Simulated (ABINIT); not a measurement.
# RbCl (Pm-3m): G0W0 in ABINIT against the wavefunction cutoff in GW

Aim: move the wavefunction cutoff in GW of a G0W0 run on RbCl (Pm-3m) over a wide range.

Calculated with ABINIT 10.8.3; LDA and many-body steps on it, plane waves.

### 1. Starting point

Symmetry: Pm-3m, No. 221, cubic system. The conventional cell has a = 3.936 Å, b = 3.936 Å, c = 3.936 Å, α = 90.00°, β = 90.00°, γ = 90.00°. Rb has 8 Cl at 3.41 Å nearest. Cl has 8 Rb at 3.41 Å nearest. Farther neighbours and most contacts between anions are not listed.

The cell and positions are those that the Materials Project relaxed with its own functionals (PBE, PBE+U or r2SCAN), kept fixed. This is not the form that RbCl usually takes at ambient conditions.

### 2. Screening, 2×2×2 mesh, 33 bands, screening to 106.1 eV

This step: ABINIT 10.8.3; RPA screening on LDA, plane waves, norm-conserving pseudopotentials.

The RPA dielectric matrix is built and inverted for each q.

run.abi reads:

```
acell 3*1.0 Angstrom
rprim 
  3.935970510000 0.000000000000 0.000000000000
  0.000000000000 3.935970510000 0.000000000000
  0.000000000000 0.000000000000 3.935970510000
ntypat 2
znucl 37 17
natom 2
typat 1 2
xred 
  0.000000000000 0.000000000000 0.000000000000
  0.500000000000 0.500000000000 0.500000000000
pp_dirpath "pseudos"
pseudos "Rb.upf, Cl.upf"
ecut 24
ngkpt 2 2 2
nshiftk 1
shiftk 0 0 0
kptopt 1
chksymbreak 0
istwfk *1
occopt 1
irdwfk 1
optdriver 3
nband 33
ecuteps 3.9
inclvkb 2
awtr 1
symchi 1
ecutwfn 7.2
indata_prefix "in"
outdata_prefix "out"
tmpdata_prefix "tmp"
```

Launch:

```
OMP_NUM_THREADS=1 mpirun -n 4 abinit run.abi > log
```

The program printed:

```text
.Version 10.8.3 of ABINIT. v10.8.2 released Aug 2026.

 Symmetries : space group Pm -3 m (#221); Bravais cP (primitive cubic)
[... echo of the input left out ...]
== DATASET  1 ==================================================================
-   mpi_nproc: 4, omp_nthreads: 1 (-1 if OMP is not activated)

--- !DatasetInfo
iteration_state: {dtset: 1, }
dimensions: {natom: 2, nkpt: 4, mband: 33, nsppol: 1, nspinor: 1, nspden: 1, mpw: 389, }
cutoff_energies: {ecut:   7.2, pawecutdg:  -1.0, }
electrons: {nelect:   1.60000000E+01, charge:   0.00000000E+00, occopt:   1.00000000E+00, tsmear:   1.00000000E-02, }

 SCREENING: Calculation of the susceptibility and dielectric matrices

 Based on a program developped by R.W. Godby, V. Olevano, G. Onida, and L. Reining.
 Incorporated in ABINIT by V. Olevano, G.-M. Rignanese, and M. Torrent.
.Using double precision arithmetic ; gwpc =  8

[... cell and pseudopotentials left out ...]
--------------------------------------------------------------------------------

 ==== K-mesh for the wavefunctions ====
 Number of points in the irreducible wedge :     4
[... list of points left out ...]
 Together with 48 symmetry operations and time-reversal symmetry
 yields     8 points in the full Brillouin Zone.

 ==== Q-mesh for the screening function ====
 Number of points in the irreducible wedge :     4
[... list of points left out ...]
 Together with 48 symmetry operations and time-reversal symmetry
 yields     8 points in the full Brillouin Zone.

 setmesh: FFT mesh size selected  =    15x   15x   15
          total number of points  =         3375

 vcoul_init : cutoff-mode = AUXILIARY_FUNCTION
 q-points for optical limit:   1
     1)      0.000010    0.000020    0.000030

- screening: taking advantage of time-reversal symmetry
- Maximum band index for partially occupied states nbvw = 8
- Remaining bands to be divided among processors   nbcw = 25
- Number of bands treated by each node ~6

 Number of electrons calculated from density =   15.9627; Expected =   16.0000
 average of density, n =  0.038793
 r_s =    1.8325
 omega_plasma =   18.9991 [eV]

 calculating chi0 at frequencies [eV] :
  1    0.000000E+00    0.000000E+00
  2    0.000000E+00    1.899907E+01

--------------------------------------------------------------------------------
  q-point number  1        q = ( 0.000000, 0.000000, 0.000000) [r.l.u.]
--------------------------------------------------------------------------------
[... chi0 elements left out ...]
 For q-point:  0.000010 0.000020 0.000030
  dielectric constant =   3.1461
  dielectric constant without local fields =   3.6617

  Average fulfillment of the sum rule on Im[epsilon] for q-point    1 :     47.30  [%]
[... wings left out ...]
  q-point number  2        q = ( 0.500000, 0.000000, 0.000000) [r.l.u.]
--------------------------------------------------------------------------------
[... chi0 elements left out ...]
  Average fulfillment of the sum rule on Im[epsilon] for q-point    2 :     63.85  [%]

 [... 2 further q-points ...]
```

The job ended after 1.8 s (4 MPI ranks of Arm Neoverse V2, shared host; peak memory 0.07 GiB).

This step gave:

```
ε∞ with local fields, on this mesh, along the program's q direction : 3.146
the same without local fields                                       : 3.662
plasma frequency                                                    : 19.00 eV
plane waves in the screening matrix                                 : 147
```

Local fields lower ε∞ by 14 %. On a Γ-centred mesh this coarse the value itself is usually too large, while a short band sum pulls it down.

### 3. 7.2 Ha

This step: G0W0 on LDA, plane waves, norm-conserving pseudopotentials.

Edit run.abi of step 2 so:

```diff
@@ -23,8 +23,17 @@
 irdwfk 1
-optdriver 3
+optdriver 4
 nband 33
+gwcalctyp 0
+ecutsigx 7.2
+symsigma 1
+nkptgw 2
+kptgw 
+  0.5000000000 0.5000000000 0.0000000000
+  0.0000000000 0.0000000000 0.0000000000
+bdgw 
+  6 10
+  6 11
 ecuteps 3.9
-inclvkb 2
-awtr 1
-symchi 1
+irdscr 1
+ppmodel 1
 ecutwfn 7.2
```

The program printed:

```text
.Version 10.8.3 of ABINIT. v10.8.2 released Aug 2026.

 Symmetries : space group Pm -3 m (#221); Bravais cP (primitive cubic)
[... echo of the input left out ...]
== DATASET  1 ==================================================================
-   mpi_nproc: 4, omp_nthreads: 1 (-1 if OMP is not activated)

--- !DatasetInfo
iteration_state: {dtset: 1, }
dimensions: {natom: 2, nkpt: 4, mband: 33, nsppol: 1, nspinor: 1, nspden: 1, mpw: 389, }
cutoff_energies: {ecut:   7.2, pawecutdg:  -1.0, }
electrons: {nelect:   1.60000000E+01, charge:   0.00000000E+00, occopt:   1.00000000E+00, tsmear:   1.00000000E-02, }

 SIGMA: Calculation of the GW corrections

 Based on a program developped by R.W. Godby, V. Olevano, G. Onida, and L. Reining.
 Incorporated in ABINIT by V. Olevano, G.-M. Rignanese, and M. Torrent.
.Using double precision arithmetic ; gwpc =  8

[... cell and pseudopotentials left out ...]
--------------------------------------------------------------------------------

 ==== K-mesh for the wavefunctions ====
 Number of points in the irreducible wedge :     4
[... list of points left out ...]
 Together with 48 symmetry operations and time-reversal symmetry
 yields     8 points in the full Brillouin Zone.

 ==== Q-mesh for screening function ====
 Number of points in the irreducible wedge :     4
[... list of points left out ...]
 Together with 48 symmetry operations and time-reversal symmetry
 yields     8 points in the full Brillouin Zone.

 vcoul_init : cutoff-mode = AUXILIARY_FUNCTION
 q-points for optical limit:   1
     1)      0.000010    0.000020    0.000030
 setmesh: FFT mesh size selected  =    18x   18x   18
          total number of points  =         5832

 Number of electrons calculated from density =   15.9627; Expected =   16.0000
 average of density, n =  0.038793
 r_s =    1.8325
 omega_plasma =   18.9991 [eV]

 === KS Band Gaps ===
  >>>> For spin  1
   Minimum direct gap =   4.6201 [eV], located at k-point      :   0.0000  0.0000  0.0000
   Fundamental gap    =   4.5235 [eV], Top of valence bands at :   0.5000  0.5000  0.0000
                                       Bottom of conduction at :   0.0000  0.0000  0.0000
 SIGMA fundamental parameters:
 PLASMON POLE MODEL  1
 number of plane-waves for SigmaX                  389
 number of plane-waves for SigmaC and W            147
 number of plane-waves for wavefunctions           389
 number of bands                                    33
 number of independent spin polarizations            1
 number of spinorial components                      1
 number of k-points in IBZ                           4
 number of q-points in IBZ                           4
 number of symmetry operations                      48
 number of k-points in BZ                            8
 number of q-points in BZ                            8
 number of frequencies for dSigma/dE                 9
 frequency step for dSigma/dE [eV]                0.25
 number of omega for Sigma on real axis              0
 max omega for Sigma on real axis  [eV]           0.00
 zcut for avoiding poles [eV]                     0.10

 EPSILON^-1 parameters (SCR file):
 dimension of the eps^-1 matrix on file            147
 dimension of the eps^-1 matrix used               147
 number of plane-waves for wavefunctions           389
 number of bands                                    33
 number of q-points in IBZ                           4
 number of frequencies                               2
 number of real frequencies                          1
 number of imag frequencies                          1

 matrix elements of self-energy operator (all in [eV])

 Perturbative Calculation

--- !SelfEnergy_ee
iteration_state: {dtset: 1, }
kpoint     : [   0.500,    0.500,    0.000, ]
spin       : 1
KS_gap     :    5.838
QP_gap     :    8.702
Delta_QP_KS:    2.865
data: !SigmaeeData |
     Band     E0 <VxcDFT>   SigX SigC(E0)      Z dSigC/dE  Sig(E)    E-E0       E
        6  -1.325 -13.376 -17.672   2.886   0.805  -0.242 -14.511  -1.135  -2.460
        7  -1.325 -13.376 -17.672   2.886   0.805  -0.242 -14.511  -1.135  -2.460
        8  -0.461 -14.099 -18.428   2.977   0.804  -0.244 -15.186  -1.087  -1.548
        9   5.377  -8.124  -3.259  -2.802   0.862  -0.160  -6.346   1.778   7.154
       10   6.177  -8.772  -3.774  -2.759   0.861  -0.161  -6.844   1.928   8.106

--- !SelfEnergy_ee
iteration_state: {dtset: 1, }
kpoint     : [   0.000,    0.000,    0.000, ]
spin       : 1
KS_gap     :    4.620
QP_gap     :    7.296
Delta_QP_KS:    2.676
data: !SigmaeeData |
     Band     E0 <VxcDFT>   SigX SigC(E0)      Z dSigC/dE  Sig(E)    E-E0       E
        6  -0.557 -14.033 -18.333   2.956   0.805  -0.242 -15.115  -1.082  -1.639
        7  -0.557 -14.033 -18.333   2.956   0.805  -0.242 -15.115  -1.082  -1.639
        8  -0.557 -14.033 -18.333   2.956   0.805  -0.242 -15.115  -1.082  -1.639
        9   4.063  -8.270  -3.436  -2.979   0.860  -0.163  -6.676   1.594   5.657
       10   5.467  -8.172  -3.317  -2.713   0.862  -0.160  -6.325   1.847   7.314
       11   5.467  -8.172  -3.317  -2.713   0.862  -0.160  -6.325   1.847   7.314

== END DATASET(S) ==============================================================
================================================================================

 -outvars: echo values of variables after computation  --------
           etotal      0.0000000000E+00
            nband          33
             nkpt           4
          spgroup         221
 [... the other variables as echoed above ...]

 Calculation completed.
```

The job ended after 2.2 s (4 MPI ranks; peak memory 0.07 GiB).

Numbers from this step:

| Property | Result |
| --- | --- |
| G0W0 gap on the points computed | 7.205 eV |
| starting gap on the mesh | 4.524 eV |
| k of the valence top | 0.5, 0.5, 0 |
| k of the conduction bottom | 0, 0, 0 |
| Z at the valence top | 0.804 |
| Z at the conduction bottom | 0.86 |
| least direct G0W0 gap on the computed points | 7.296 eV |

### 4. Screening, 2×2×2 mesh, 33 bands, screening to 106.1 eV

This step: RPA screening on LDA, plane waves, norm-conserving pseudopotentials.

Edit run.abi of step 3 so:

```diff
@@ -23,18 +23,9 @@
 irdwfk 1
-optdriver 4
+optdriver 3
 nband 33
-gwcalctyp 0
-ecutsigx 7.2
-symsigma 1
-nkptgw 2
-kptgw 
-  0.5000000000 0.5000000000 0.0000000000
-  0.0000000000 0.0000000000 0.0000000000
-bdgw 
-  6 10
-  6 11
 ecuteps 3.9
-irdscr 1
-ppmodel 1
-ecutwfn 7.2
+inclvkb 2
+awtr 1
+symchi 1
+ecutwfn 12
 indata_prefix "in"
```

The program printed:

```text
.Version 10.8.3 of ABINIT. v10.8.2 released Aug 2026.

 Symmetries : space group Pm -3 m (#221); Bravais cP (primitive cubic)
[... echo of the input left out ...]
== DATASET  1 ==================================================================
-   mpi_nproc: 4, omp_nthreads: 1 (-1 if OMP is not activated)

--- !DatasetInfo
iteration_state: {dtset: 1, }
dimensions: {natom: 2, nkpt: 4, mband: 33, nsppol: 1, nspinor: 1, nspden: 1, mpw: 840, }
cutoff_energies: {ecut:  12.0, pawecutdg:  -1.0, }
electrons: {nelect:   1.60000000E+01, charge:   0.00000000E+00, occopt:   1.00000000E+00, tsmear:   1.00000000E-02, }

 SCREENING: Calculation of the susceptibility and dielectric matrices

 Based on a program developped by R.W. Godby, V. Olevano, G. Onida, and L. Reining.
 Incorporated in ABINIT by V. Olevano, G.-M. Rignanese, and M. Torrent.
.Using double precision arithmetic ; gwpc =  8

[... cell and pseudopotentials left out ...]
--------------------------------------------------------------------------------

 ==== K-mesh for the wavefunctions ====
 Number of points in the irreducible wedge :     4
[... list of points left out ...]
 Together with 48 symmetry operations and time-reversal symmetry
 yields     8 points in the full Brillouin Zone.

 ==== Q-mesh for the screening function ====
 Number of points in the irreducible wedge :     4
[... list of points left out ...]
 Together with 48 symmetry operations and time-reversal symmetry
 yields     8 points in the full Brillouin Zone.

 setmesh: FFT mesh size selected  =    18x   18x   18
          total number of points  =         5832

 vcoul_init : cutoff-mode = AUXILIARY_FUNCTION
 q-points for optical limit:   1
     1)      0.000010    0.000020    0.000030

- screening: taking advantage of time-reversal symmetry
- Maximum band index for partially occupied states nbvw = 8
- Remaining bands to be divided among processors   nbcw = 25
- Number of bands treated by each node ~6

 Number of electrons calculated from density =   15.9957; Expected =   16.0000
 average of density, n =  0.038873
 r_s =    1.8313
 omega_plasma =   19.0187 [eV]

 calculating chi0 at frequencies [eV] :
  1    0.000000E+00    0.000000E+00
  2    0.000000E+00    1.901871E+01

--------------------------------------------------------------------------------
  q-point number  1        q = ( 0.000000, 0.000000, 0.000000) [r.l.u.]
--------------------------------------------------------------------------------
[... chi0 elements left out ...]
 For q-point:  0.000010 0.000020 0.000030
  dielectric constant =   3.1272
  dielectric constant without local fields =   3.6221

  Average fulfillment of the sum rule on Im[epsilon] for q-point    1 :     47.42  [%]
[... wings left out ...]
  q-point number  2        q = ( 0.500000, 0.000000, 0.000000) [r.l.u.]
--------------------------------------------------------------------------------
[... chi0 elements left out ...]
  Average fulfillment of the sum rule on Im[epsilon] for q-point    2 :     63.94  [%]

 [... 2 further q-points ...]
```

The job ended after 1.9 s (4 MPI ranks; peak memory 0.07 GiB; 7.5 s of CPU time).

Numbers from this step:

```yaml
eps_infinity_with_local_fields_on_this_mesh_along_the_program_s_q_direction: 3.127
the_same_without_local_fields: 3.622
plasma_frequency: 19.02 eV
plane_waves_in_the_screening_matrix: 147
```

### 5. 12 Ha

The self-energy is evaluated for the states that the input lists, and the levels follow from it, in one-shot runs by the linearised quasiparticle equation.

This step: G0W0 on LDA, plane waves, norm-conserving pseudopotentials.

Edit run.abi of step 4 so:

```diff
@@ -23,8 +23,17 @@
 irdwfk 1
-optdriver 3
+optdriver 4
 nband 33
+gwcalctyp 0
+ecutsigx 12
+symsigma 1
+nkptgw 2
+kptgw 
+  0.5000000000 0.5000000000 0.0000000000
+  0.0000000000 0.0000000000 0.0000000000
+bdgw 
+  6 10
+  6 11
 ecuteps 3.9
-inclvkb 2
-awtr 1
-symchi 1
+irdscr 1
+ppmodel 1
 ecutwfn 12
```

The program printed:

```text
.Version 10.8.3 of ABINIT. v10.8.2 released Aug 2026.

 Symmetries : space group Pm -3 m (#221); Bravais cP (primitive cubic)
[... echo of the input left out ...]
== DATASET  1 ==================================================================
-   mpi_nproc: 4, omp_nthreads: 1 (-1 if OMP is not activated)

--- !DatasetInfo
iteration_state: {dtset: 1, }
dimensions: {natom: 2, nkpt: 4, mband: 33, nsppol: 1, nspinor: 1, nspden: 1, mpw: 840, }
cutoff_energies: {ecut:  12.0, pawecutdg:  -1.0, }
electrons: {nelect:   1.60000000E+01, charge:   0.00000000E+00, occopt:   1.00000000E+00, tsmear:   1.00000000E-02, }

 SIGMA: Calculation of the GW corrections

 Based on a program developped by R.W. Godby, V. Olevano, G. Onida, and L. Reining.
 Incorporated in ABINIT by V. Olevano, G.-M. Rignanese, and M. Torrent.
.Using double precision arithmetic ; gwpc =  8

[... cell and pseudopotentials left out ...]
--------------------------------------------------------------------------------

 ==== K-mesh for the wavefunctions ====
 Number of points in the irreducible wedge :     4
[... list of points left out ...]
 Together with 48 symmetry operations and time-reversal symmetry
 yields     8 points in the full Brillouin Zone.

 ==== Q-mesh for screening function ====
 Number of points in the irreducible wedge :     4
[... list of points left out ...]
 Together with 48 symmetry operations and time-reversal symmetry
 yields     8 points in the full Brillouin Zone.

 vcoul_init : cutoff-mode = AUXILIARY_FUNCTION
 q-points for optical limit:   1
     1)      0.000010    0.000020    0.000030
 setmesh: FFT mesh size selected  =    24x   24x   24
          total number of points  =        13824

 Number of electrons calculated from density =   15.9957; Expected =   16.0000
[...]
number of omega for Sigma on real axis              0
 max omega for Sigma on real axis  [eV]           0.00
 zcut for avoiding poles [eV]                     0.10

 EPSILON^-1 parameters (SCR file):
 dimension of the eps^-1 matrix on file            147
 dimension of the eps^-1 matrix used               147
 number of plane-waves for wavefunctions           799
 number of bands                                    33
 number of q-points in IBZ                           4
 number of frequencies                               2
 number of real frequencies                          1
 number of imag frequencies                          1

 matrix elements of self-energy operator (all in [eV])

 Perturbative Calculation

--- !SelfEnergy_ee
iteration_state: {dtset: 1, }
kpoint     : [   0.500,    0.500,    0.000, ]
spin       : 1
KS_gap     :    5.838
QP_gap     :    8.761
Delta_QP_KS:    2.923
data: !SigmaeeData |
     Band     E0 <VxcDFT>   SigX SigC(E0)      Z dSigC/dE  Sig(E)    E-E0       E
        6  -1.325 -13.397 -17.749   2.875   0.803  -0.246 -14.583  -1.186  -2.510
        7  -1.325 -13.397 -17.749   2.875   0.803  -0.246 -14.583  -1.186  -2.510
        8  -0.461 -14.120 -18.509   2.962   0.803  -0.245 -15.266  -1.146  -1.607
[...]
--- !SelfEnergy_ee
iteration_state: {dtset: 1, }
kpoint     : [   0.000,    0.000,    0.000, ]
spin       : 1
KS_gap     :    4.620
QP_gap     :    7.355
Delta_QP_KS:    2.735
data: !SigmaeeData |
     Band     E0 <VxcDFT>   SigX SigC(E0)      Z dSigC/dE  Sig(E)    E-E0       E
[...]
10   5.467  -8.182  -3.334  -2.713   0.862  -0.161  -6.343   1.839   7.306
       11   5.467  -8.182  -3.334  -2.713   0.862  -0.161  -6.343   1.839   7.306

== END DATASET(S) ==============================================================
================================================================================

 -outvars: echo values of variables after computation  --------
           etotal      0.0000000000E+00
            nband          33
             nkpt           4
          spgroup         221
 [... the other variables as echoed above ...]

 Calculation completed.
```

Wall time 2.2 s (4 MPI ranks); peak memory 0.08 GiB.

This step gave:

| Item | Value |
| --- | --- |
| G0W0 gap on the points computed | 7.264 eV |
| starting gap on the mesh | 4.524 eV |
| k of the valence top | 0.5, 0.5, 0 |
| k of the conduction bottom | 0, 0, 0 |
| Z at the valence top | 0.803 |
| Z at the conduction bottom | 0.859 |
| least direct G0W0 gap on the computed points | 7.355 eV |

The gap on the mesh goes from 4.52 eV to 7.26 eV, a correction of +2.74 eV.

(Continued in part 2 of 2.)

[Paths, hosts, dates, memory and timing lines, banners, echoed tables and standing remarks are left out of the program output.]

[Logs are printed without paths, hosts, clocks, repeated set-up lines and the standing remarks that a program may print on its own settings, such as how far it seeks lower states.]

[Runs of the session that timed out or met a known fault of the program may be left out.]

[Hosts, paths, dates, database ids (printed as entryN), source tags and the programs' standing remarks are cut or masked in the printed files.]

[G0W0 gaps are taken among the corrected bands and points alone; a level outside them can change the order at an edge.]

[Where the unnamed code stands beside ABINIT at settings called matched, ABINIT's density can come from a denser mesh and the files from another edition; pairs whose starting gaps differed by over 0.03 eV were left out, so agreement reads better than it is.]
